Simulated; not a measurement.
# Formation energy and levels of the antisite Li_Mg in Li6MgBr8 (Fm-3m)

Aim: at which Fermi levels does Li_Mg in Li6MgBr8 (Fm-3m) change its charge? The model is a cell of 60 host atoms with 1 Mg taken out and 1 Li put in.

Calculated with an electronic-structure code; place-levels on PBEsol runs: charge-transition levels and formation energies with image-charge correction and potential alignment at the atomic sites.

### 1. The structure

The cell holds 60 atoms: 25 Li, 3 Mg and 32 Br. Its edges and angles: a = 10.847 Å, b = 10.847 Å, c = 10.847 Å, α = 90.0°, β = 90.0°, γ = 90.0°. It derives from Li6MgBr8 (space group Fm-3m). Nearest the centre at fractional (0.500, 0.000, 0.500): Li27 at 0.00 Å, Br47 at 2.66 Å, Br55 at 2.66 Å, Br41 at 2.66 Å, Br39 at 2.66 Å, Br51 at 2.66 Å, Br60 at 2.66 Å, Li3 at 3.84 Å.

The host's dielectric constants go in as inputs: 3.52 for the electrons alone, 11.03 with the ions, from a response run on this crystal (DFPT, PBEsol) at that run's own cell.

The cell's shortest repeat is 10.8 Å.

### 2. The runs of each charge state

A transition level is the Fermi level at which two charge states cost the same, so each charge needs its own total energy, at its own relaxed structure.

Each atom starts 0.05 Å or so off its site in a random direction: a symmetric start keeps its symmetry, and would miss off-centre moves and Jahn–Teller distortions. Forces are taken at one point at (¼, ¼, ¼). The cell holds 1 electron more than the neutral one, with a uniform background that keeps it neutral on the whole.

The sampling was tested on the host first: at the k-points planned (1x1x1 shifted 0.25 0.25 0.25) its energy lies 0.000 eV an atom from the dense-mesh value, under the bound of 0.02 eV set for this test; that bounds the host's error, not the defect's.

One of the inputs; charge, spin and start change from state to state.

qm1.relax/input.yaml reads:

```yaml
crystal:
  lattice:
    - [10.84714592, 0.0, 0.0]
    - [0.0, 10.84714592, 0.0]
    - [0.0, 0.0, 10.84714592]
  atoms:
    - { symbol: Li, position: [0.25, 0.0, 0.25] }
    - { symbol: Li, position: [0.25, 0.5, 0.75] }
    - { symbol: Li, position: [0.75, 0.0, 0.75] }
[... 3 atom lines left out ...]
    - { symbol: Li, position: [0.5, 0.25, 0.75] }
    - { symbol: Li, position: [0.5, 0.75, 0.25] }
[... 2 atom lines left out ...]
    - { symbol: Li, position: [0.5, 0.25, 0.25] }
    - { symbol: Li, position: [0.5, 0.75, 0.75] }
    - { symbol: Li, position: [0.25, 0.0, 0.75] }
[... 1 atom line left out ...]
    - { symbol: Li, position: [0.75, 0.0, 0.25] }
[... 2 atom lines left out ...]
    - { symbol: Li, position: [0.25, 0.75, 0.5] }
    - { symbol: Li, position: [0.75, 0.25, 0.5] }
[... 1 atom line left out ...]
    - { symbol: Li, position: [0.25, 0.25, 0.5] }
[... 2 atom lines left out ...]
    - { symbol: Li, position: [0.75, 0.75, 0.5] }
[... 2 atom lines left out ...]
    - { symbol: Li, position: [0.5, 0.0, 0.5] }
[... 8 atom lines left out ...]
    - { symbol: Br, position: [0.75, 0.75, 0.75] }
[... 2 atom lines left out ...]
    - { symbol: Br, position: [0.5, 0.24494824, 0.5] }
[... 1 atom line left out ...]
    - { symbol: Br, position: [0.25505176, 0.0, 0.5] }
[... 5 atom lines left out ...]
    - { symbol: Br, position: [0.74494824, 0.0, 0.5] }
[... 3 atom lines left out ...]
    - { symbol: Br, position: [0.5, 0.0, 0.25505176] }
[... 3 atom lines left out ...]
    - { symbol: Br, position: [0.5, 0.0, 0.74494824] }
[... 4 atom lines left out ...]
    - { symbol: Br, position: [0.5, 0.75505176, 0.5] }
  host:
    repeats: [1, 1, 1]
    atoms:
      - { symbol: Li, position: [0.25, 0.0, 0.25] }
      - { symbol: Li, position: [0.25, 0.5, 0.75] }
      # ... 58 more atoms of the perfect host
total_charge: -1
basis:
  ecutwfc: 420
  xc_grid: 2
hamiltonian:
  xc: pbesol
kpoints:
  mp_grid: { grid: [1, 1, 1], shift: [0.25, 0.25, 0.25] }
scf:
  occupations: { method: fixed }
  max_iter: 100
output:
  forces: true
  charged_corrections:
    epsilon: 3.52
    static_epsilon: 11.03
    defect_position: [0.5, 0.0, 0.5]
relax:
  f_tol: 0.02
  max_steps: 80
  random_displacement: { amplitude: 0.05, seed: 4835 }
checkpoint:
  write: "../qm1.relax.run"
  compress: false
  write_wavefunctions: true
  write_every: 100000
```

The run is started by

```sh
$ dft run input.yaml --threads 4 --pin off --max-ram 7536MiB --backend cpu --events-out ev --progress --plain --runs-dir out
```

The relaxed structure is kept and the sampling changed to a 2×2×2 shifted mesh.

The run of this state that the levels use, under PBEsol:

qm1.point/input.yaml reads:

```yaml
crystal:
  checkpoint: "../qm1.relax.run"
  host: checkpoint
total_charge: -1
basis:
  ecutwfc: 420
  xc_grid: 2
hamiltonian:
  xc: pbesol
kpoints:
  mp_grid: { grid: [2, 2, 2], shift: [0.5, 0.5, 0.5] }
scf:
  occupations: { method: fermi_dirac, width: 0.01 }
  max_iter: 100
output:
  forces: true
  eigenvalues: true
  charged_corrections:
    epsilon: 3.52
    static_epsilon: 11.03
    defect_position: [0.5, 0.0, 0.5]
  eigenstates: { localisation: true }
  populations: true
  band_densities: [{ bands: [v1, v1] }, { bands: [c1, c1] }]
  write_density: true
  write_potential: true
  volumetric_format: npy
  elf: true
checkpoint:
  read: "../qm1.relax.run"
  write: "../qm1.point.run"
  compress: false
  write_wavefunctions: false
  write_every: 100000
```

Relaxations under PBEsol at one point at (¼, ¼, ¼); times on 4 threads of Arm Neoverse V1, shared host:

| charge | moment (μB) | occupations | outcome | steps | largest displacement against the far atoms (Å) | time |
| --- | --- | --- | --- | --- | --- | --- |
| −1 | 0 | fixed | converged | 4 | 0.11 | 47 s |
| 0 | 1 | fixed | not converged | 2 | - | 5.6 min |
| 0 | 1 | fermi-dirac | converged | 4 | 0.08 | 2.8 min |

Single points under PBEsol at a 2×2×2 shifted mesh; times on 4 threads of Arm Neoverse V1, shared host:

| charge | moment (μB) | occupations | outcome | time |
| --- | --- | --- | --- | --- |
| −1 | 0 | fermi-dirac | converged | 97 s |
| 0 | 1 | fermi-dirac | converged | 5.6 min |

Distances (Å) from Li27 to the nearest atoms after relaxation with PBEsol:

```csv
charge,moment (μB),1.,2.,3.,4.,5.,6.
−1,0,Br 2.69,Br 2.69,Br 2.69,Br 2.70,Br 2.70,Br 2.70
0,1,Br 2.68,Br 2.68,Br 2.69,Br 2.69,Br 2.69,Br 2.69
```

### 3. place-levels, PBEsol

A charged cell interacts with its images and the background, and its potential has another zero than the host's. place-levels removes the first by a point-charge model, screened by the static dielectric constant since the ions have relaxed around the charge, and the second by comparing potentials at atoms far from the defect.

The host is a run of the defect-free crystal in the same cutoffs, grids and k-points, so that basis and sampling errors cancel in part in the differences. Its band edges come from a run of the primitive cell that searches the zone for them. Chemical potentials are energies per atom of Mg (hcp) and Li (bcc), run with the same functional and cutoff.

levels.point.yaml reads:

```yaml
host:
  run: host.point.run
  levels_from: { run: edges.point.run }
states: [qm1.point.run, q0_M1.point.run]
geometry_from:
  qm1.point.run: qm1.relax.run
  q0_M1.point.run: q0_M1.relax_smeared.run
  host.point.run: host.relax.run
chemical_potentials:
  Mg:
    energy: -1912.053531
    dataset: "<sha256 of the dataset>"
  Li:
    energy: -202.99658
    dataset: "<sha256 of the dataset>"
epsilon: 3.52
static_epsilon: 11.03
vertical:
  - { from: qm1.point.run, to: qm1.point_neutral.run }
```

The run is started by

```sh
$ dft place-levels levels.point.yaml -- --threads 4 --pin off --max-ram 7536MiB
```

Numbers of over 12 decimals in the logs are rounded to 6 here.

Output:

```text
[... repeated set-up lines and file paths are left out, and long positions are rounded to six places ...]
(0/-1) 0.226 eV above the valence edge, 4.451 eV under the conduction edge
formation energy of charge 0: +2.480 eV with the Fermi level at the valence edge
formation energy of charge -1: +2.707 eV with the Fermi level at the valence edge
vertical -1 to 0: no energy, since no alignment is typed
  the change from vertical[0].from (qm1.point.run) to vertical[0].to (qm1.point_neutral.run): by its potential at epsilon 3.52 it stands at 0.500 1.000 0.501, with an rms radius of about 5.4 Å (3.1 3.1 3.1 Å across the planes of the cell's vectors); [...]
  edges by pbesol of host.levels_from (edges.point.run), its mesh sampled to repeats of 38.35 Å (the valence edge +0.047 eV and the conduction edge -0.594 eV from those of the host's own run), gap 4.678 eV; the host is sampled to repeats of 30.68 Å
  the defect's cells are sampled to repeats of 30.68 Å, like sampling
  charge 0: +0.000 eV for its dipole among its images, +0.000 omitted
  states[1] (q0_M1.point.run): levels filled in part (TS 0.019 eV): its energy is of no whole electron's
  charge -1: -98466.0657 eV with its correction of +0.275 eV, at epsilon 11.03, aligned at sites: -0.1043 eV, mean over 33 atomic sites at or beyond 5.42 Å from the defect at [0.5000, 0.0000, 0.5000], with +0.000000 for the charge's moments and without [...]
  of states[0] (qm1.point.run): it parts from the run at its places by a charge that spreads by about 3.1 Å along one vector (1.9 Å or more is wide), by its potential at epsilon 3.52, taken for that of held ions (one typed too small widens it), where the cell [...]
  of vertical[0].from (qm1.point.run): it parts from the run at its places by a charge that spreads by about 3.1 Å along one vector (1.9 Å or more is wide), by its potential at epsilon 3.52, taken for that of held ions (one typed too small widens it), where [...]
  vertical[0].to (qm1.point_neutral.run): levels filled in part (TS 0.017 eV): its energy is of no whole electron's
```

The job ended after 0.25 s (4 threads of Arm Neoverse V1, shared host).

Levels between the charges placed, in eV above the valence top:

```
        gap (eV)  (0/−1)
PBEsol      4.68    0.23
```

Corrections by state:

```csv
charge,moment (μB),image terms and alignment (eV),band filling (eV),ε used,"over the lowest of its charge, as the program ranks them, band filling apart (eV)"
0,1.0,0.000,-,-,0.000
−1,0.0,0.275,-,11.03,0.000
```

The charged structures listed were also run neutral, and place-levels reads from each pair, by the potential or the spins, how wide the charge is by which they differ; that can be the carrier of either run.

```
charge  rms radius (Å)  spread where it is widest against the cell (Å)  wide from (Å)  reading
    −1             5.4                                            3.10           1.88     wide
```

The neutral runs of these pairs need not share the spin of the lowest neutral state, and very wide values only mean spread over the cell.

From the program's caveats on the states, each cut to its opening words:

- charge −1: it parts from the run at its places by a charge that spreads by about 3.1 Å along one vector (1.9 Å or more is wide), by its potential at epsilon 3.52, taken [...]

Chemical potentials of the elements' reference phases, run alike. Formation energy by charge state (elemental references; gap 4.68 eV):

| charge | at valence top (eV) | at conduction bottom (eV) | correction included (eV) |
| --- | --- | --- | --- |
| 0 | 2.48 | 2.48 | 0.00 |
| −1 | 2.71 | -1.97 | 0.28 |

```tsv
Fermi level (eV)	lowest formation energy (eV)
0.00	2.48
0.42	2.28
0.85	1.86
1.27	1.43
1.70	1.01
2.12	0.58
2.55	0.15
2.98	-0.27
3.40	-0.70
3.83	-1.12
4.25	-1.55
4.68	-1.97
```

### 4. Another choice

In this try the input is made faulty on purpose, to show what that does.

A choice is tested by changing it alone.

levels.try0.yaml is levels.point.yaml with these lines changed:

```diff
-static_epsilon: 11.03
+static_epsilon: 3.52
```

The run is started by

```sh
$ dft place-levels levels.try0.yaml -- --threads 4 --pin off --max-ram 7536MiB
```

Output:

```text
(0/-1) 0.462 eV above the valence edge, 4.215 eV under the conduction edge
formation energy of charge 0: +2.480 eV with the Fermi level at the valence edge
formation energy of charge -1: +2.943 eV with the Fermi level at the valence edge
vertical -1 to 0: no energy, since no alignment is typed
[...]
[... the lines on each state left out ...]
```

Wall time 0.25 s (4 threads of Arm Neoverse V1, shared host).

The change: the electronic dielectric constant for relaxed ions.

Levels in eV above the valence top; the changed ones are not the defect's:

|  | gap (eV) | (0/−1) |
| --- | --- | --- |
| changed | 4.68 | 0.46 |
| as set up | 4.68 | 0.23 |

The largest shift is 0.24 eV.

### 5. Results

```json
{
 "gap of the host": "4.68 eV (PBEsol)",
 "level (0/minus 1)": "0.23 eV above the valence top",
 "lowest of the charges placed, just above the valence top (0.02 eV)": "0",
 "lowest of the charges placed, just below the conduction bottom (0.02 eV)": "−1",
 "lowest formation energy at mid-gap of the charges run, elemental references": "0.37 eV"
}
```

**Reading.** Of the charges placed (−1 and 0), the lowest changes at 0.23 eV (0/−1) above the valence top, in a gap of 4.68 eV. (0/−1) lies nearer to a band edge than the share of the finite-size correction in it (0.28 eV), and that correction holds for a localised charge alone. Charges above 0 and below −1 were not placed, so these runs say nothing of levels that involve them. States placed: 0 at 1 μB; −1 at 0 μB. Other spin states or structures, where not listed, weren't placed. Limits: PBEsol makes the gap too small and tends to spread out bound carriers.

[Logs are printed without paths, hosts, clocks, repeated set-up lines and the standing remarks that a program may print on its own settings, such as how far it seeks lower states.]

[Hosts, paths, dates, database ids (printed as entryN), source tags and the programs' standing remarks are cut or masked in the printed files.]

[Where a table of states has a column of steps, it counts the stored structures, which are thinned; the runs took as many ionic steps or more.]

[A defect's name tells the site on which it was built; relaxed atoms can leave that site.]

[For some hosts the program warned that the k-mesh of the response run may be too coarse for force constants and the static dielectric constant; such warnings are not shown here.]
